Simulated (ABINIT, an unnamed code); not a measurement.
# Mo (Im-3m): electron-phonon coupling, part 2 of 2

Wanted: the coupling constant λ of Mo (Im-3m) at ambient pressure.

ABINIT 10.8.3; DFT PBE, scalar-relativistic, plane waves, PseudoDojo norm-conserving pseudopotentials.

So far, electron-phonon coupling constant: step 10 (electron-phonon sums) 0.484; step 11 (integration Gaussian, broadening 0.005 Ha) 0.599. Also logarithmic mean frequency weighted by the coupling (K): step 10 278; step 11 259. The relaxed cell has a = 3.162 Å (conventional setting).

### Step 12. Coupling on the Fermi surface (continued)

Couplings of single modes at the solved wavevectors; frequencies and widths converted from Hartree. Mode couplings:

```tsv
q (fractions)	mode	frequency (cm⁻¹)	lambda	linewidth (GHz)
0.25 0 0	1	113.2	0.0965	8.49
0.25 0 0	2	130.6	0.1063	12.46
0.25 0 0	3	193.3	0.1224	31.39
0.5 0 0	1	146.8	0.7988	118.2
0.5 0 0	2	192.7	0.0634	16.16
0.5 0 0	3	258.5	0.11	50.47
0.25 0.25 0	1	182.3	0.1436	32.78
0.25 0.25 0	2	196.2	0.1003	26.5
0.25 0.25 0	3	232.7	0.0916	34.03
0.25 0.25 0.25	1	208.7	0.2125	63.54
0.25 0.25 0.25	2	208.7	0.2125	63.54
0.25 0.25 0.25	3	208.7	0.2125	63.54
-0.25 0.25 0.25	1	146.4	0.2681	39.45
-0.25 0.25 0.25	2	146.4	0.2681	39.45
-0.25 0.25 0.25	3	236	0.1843	70.46
0.5 0.5 0.25	1	171	0.5108	102.5
0.5 0.5 0.25	2	213	0.2661	82.86
0.5 0.5 0.25	3	230.6	0.202	73.72
0.5 0.5 0.5	1	178.6	0.9347	204.8
0.5 0.5 0.5	2	178.6	0.9347	204.8
0.5 0.5 0.5	3	178.6	0.9347	204.8
```

ω_log is not in the output file: it is worked out here from the mode couplings with the weights of the stars. The run also writes an interpolated α²F; it is smeared by 3 meV, which distorts soft spectra, and is not used here.

λ sums to 0.59 on the q mesh, where the acoustic modes at Γ count as zero, against 0.48 by tetrahedra; the strongest single coupling, 0.93, is that of mode 1 at q = (0.5 0.5 0.5).

### Step 13. The ways of summing compared

On a dense enough mesh, tetrahedra and narrow Gaussians give the same coupling.

λ by way of summing:

```tsv
Fermi-surface sums	lambda (q mesh)	ω_log (K)
tetrahedra	0.4844	277.5
Gaussian 0.005 Ha	0.5985	258.8
Gaussian 0.01 Ha	0.5927	258.2
```

An estimate of Tc was made after this but is left out: it hangs exponentially on λ, which these sums or this cell don't settle.

On the q mesh λ spans 0.48 to 0.60, the two Gaussian sums agreeing with each other and not with the tetrahedra, so it is not settled.

### Step 14. The same in the unnamed code

A second program on the same cell, potentials, cutoff and meshes tests the implementation of the phonon response, not its convergence. Its couplings are summed in its own way.

This step: DFT PBE, scalar-relativistic, plane waves, PseudoDojo norm-conserving pseudopotentials (unnamed code).

The input, input.yaml:

```yaml
crystal:
  lattice:
    - [-1.5808117823, 1.5808117823, 1.5808117823]
    - [1.5808117823, -1.5808117823, 1.5808117823]
    - [1.5808117823, 1.5808117823, -1.5808117823]
  atoms:
    - { symbol: Mo, position: [0.0, 0.0, 0.0] }
kpoints:
  mp_grid: { grid: [16, 16, 16] }
hamiltonian:
  xc: pbe
  pseudopotentials: { kind: nc, accuracy: standard }
scf:
  occupations: { method: gaussian, width: 0.27211 }
output:
  eigenvalues: true
basis:
  ecutwfc: 979.61
phonons:
  method: dfpt
  qmesh: [4, 4, 4]
  temperatures: { t_max: 1000, t_step: 50 }
  qpath:
    path:
      - [[0.0, 0.0, 0.0], [0.5, -0.5, 0.5], [0.0, 0.0, 0.5], [0.0, 0.0, 0.0], [0.25, 0.25, 0.25], [0.5, -0.5, 0.5]]
      - [[0.25, 0.25, 0.25], [0.0, 0.0, 0.5]]
    npoints: 10
  electrical_resistivity: { temperatures: [77, 300], mesh: [32, 32, 32] }
```

Launch:

```
dft run input.yaml --threads 16 --pin off --max-ram 32768MiB --backend cpu --events-out ev --progress --plain --runs-dir out
```

Run time: 2 min. Hardware: 16 threads of Arm Neoverse V1, shared host; peak memory 4.8 GiB.

Numbers from this step:

| Item | Value |
| --- | --- |
| sum-rule residual before enforcement | 1.37e-4 eV/Å² |
| mean frequency | 187.4 cm⁻¹ |
| Debye temperature (second moment) | 356 K |
| logarithmic mean frequency | 181.9 cm⁻¹ |
| electron-phonon coupling constant | 0.4352 |
| logarithmic mean frequency weighted by the coupling | 254.7 K |
| lowest mode on the q mesh (acoustic ones at the zone centre apart) | 113.2 cm⁻¹ |
| vibrational entropy at 300 K | 29.21 J/(mol atoms K) |

The alpha^2 F by phonon energy; read off at these points:

phonon energy (meV), alpha^2 F and a bar:
```
      1.0      0.000 
      2.0      0.000 
      3.0      0.001 
      4.0      0.001 
      5.0      0.002 
      6.0      0.002 
      7.0      0.003 
      8.0      0.005 
      9.0      0.007 
     10.0      0.010 
     11.0      0.013 #
     12.0      0.016 #
     13.0      0.020 #
     14.0      0.025 #
     15.0      0.033 ##
     16.0      0.046 ##
     17.0      0.070 ###
     18.0      0.174 ########
     19.0      0.359 #################
     20.0      0.422 ####################
     21.0      0.457 ######################
     22.0      0.614 #############################
     22.1      0.627 ##############################
     23.0      0.428 ####################
     24.0      0.372 ##################
     25.0      0.284 ##############
     26.0      0.207 ##########
     27.0      0.160 ########
     28.0      0.265 #############
     29.0      0.397 ###################
     30.0      0.443 #####################
     30.3      0.469 ######################
     31.0      0.083 ####
     32.0      0.014 #
```

### Step 15. The two compared: ABINIT PseudoDojo and the unnamed code, PseudoDojo

Numbers from this step:

```yaml
root_mean_square_difference: 0.05 cm⁻¹
largest_difference: 0.1 cm⁻¹
root_mean_square_difference_on_the_path: 0 cm⁻¹
largest_difference_on_the_path: 0.1 cm⁻¹
```

The 12 of 21 modes that differ most. Frequencies side by side:

```tsv
q (reciprocal lattice)	mode	ABINIT PseudoDojo (cm⁻¹)	unnamed code, PseudoDojo (cm⁻¹)
0.25 0 0	1	113.1	113.2
0.25 0 0	2	130.6	130.6
0.25 0 0	3	193.2	193.2
0.5 0 0	1	146.7	146.8
0.5 0 0	3	258.4	258.5
0.25 0.25 0	1	182.3	182.3
-0.25 0.25 0.25	1	146.3	146.4
-0.25 0.25 0.25	2	146.3	146.4
0.5 0.5 0.25	3	230.5	230.6
0.5 0.5 0.5	1	178.6	178.6
0.5 0.5 0.5	2	178.6	178.6
0.5 0.5 0.5	3	178.6	178.6
```

The two runs side by side. Further quantities:

```tsv
quantity	ABINIT PseudoDojo	unnamed code, PseudoDojo
λ	0.4844	0.435
ω_log (K)	277.5	254.7
```

The interpolated bands of the two lie on top of each other.

At the solved wavevectors the largest difference (acoustic modes at Γ apart) is 0.04 % of the highest mode; λ differs by 11 %.

### Step 16. Outcome

```yaml
space_group_after_relaxation: Im-3m
volume_per_atom: 15.8 Å³
q_mesh: 4×4×4
lowest_mode_on_the_q_mesh_acoustic_ones_at_the_zone_centre_apart: 113.1 cm⁻¹
zero_point_energy_per_atom: 34.9 meV
heat_capacity_at_300_k: 23.3 J/(mol atoms K)
vibrational_entropy_at_300_k: 29.2 J/(mol atoms K)
electron_phonon_coupling_constant: 0.484
logarithmic_mean_frequency_weighted_by_the_coupling: 277.5 K
density_of_states_at_the_fermi_level: 0.588 states/eV/cell
imaginary_modes_on_the_q_mesh: none
largest_difference_from_dft_pseudodojo: 0.1 cm⁻¹
```

These meshes don't fix the electron-phonon coupling of Mo (Im-3m): λ on the q mesh runs from 0.48 to 0.60 with the way of summing. Mo (Im-3m) is dynamically stable on the 4×4×4 mesh; its spectrum reaches 258 cm⁻¹. The base run prints -0.57 GPa, mostly the error of a finite basis; the relaxation, with a smoothed and higher cutoff, had brought the cell to rest. λ is 0.48 by tetrahedra on the dense mesh and 0.43 by the unnamed code's sums without a broadening; neither is converged in the meshes. ABINIT PseudoDojo and the unnamed code, PseudoDojo agree to 0.10 cm⁻¹ (0.04 % of the highest mode compared) on all solved modes but the acoustic ones at Γ. These are harmonic frequencies at zero temperature: anharmonic shifts and linewidths and thermal expansion are left out. In a metal the frequencies hang on the k mesh and the smearing, most of all near Kohn anomalies. The unnamed code warns that the cutoff lies 10 % under the one recommended for these files; agreement at one cutoff is not convergence.

[Host names and launcher messages were left out of these logs when they were recorded.]

[Logs are printed without paths, hosts, clocks, repeated set-up lines and the standing remarks that a program may print on its own settings, such as how far it seeks lower states.]

[Hosts, paths, dates, database ids (printed as entryN), source tags and the programs' standing remarks are cut or masked in the printed files.]
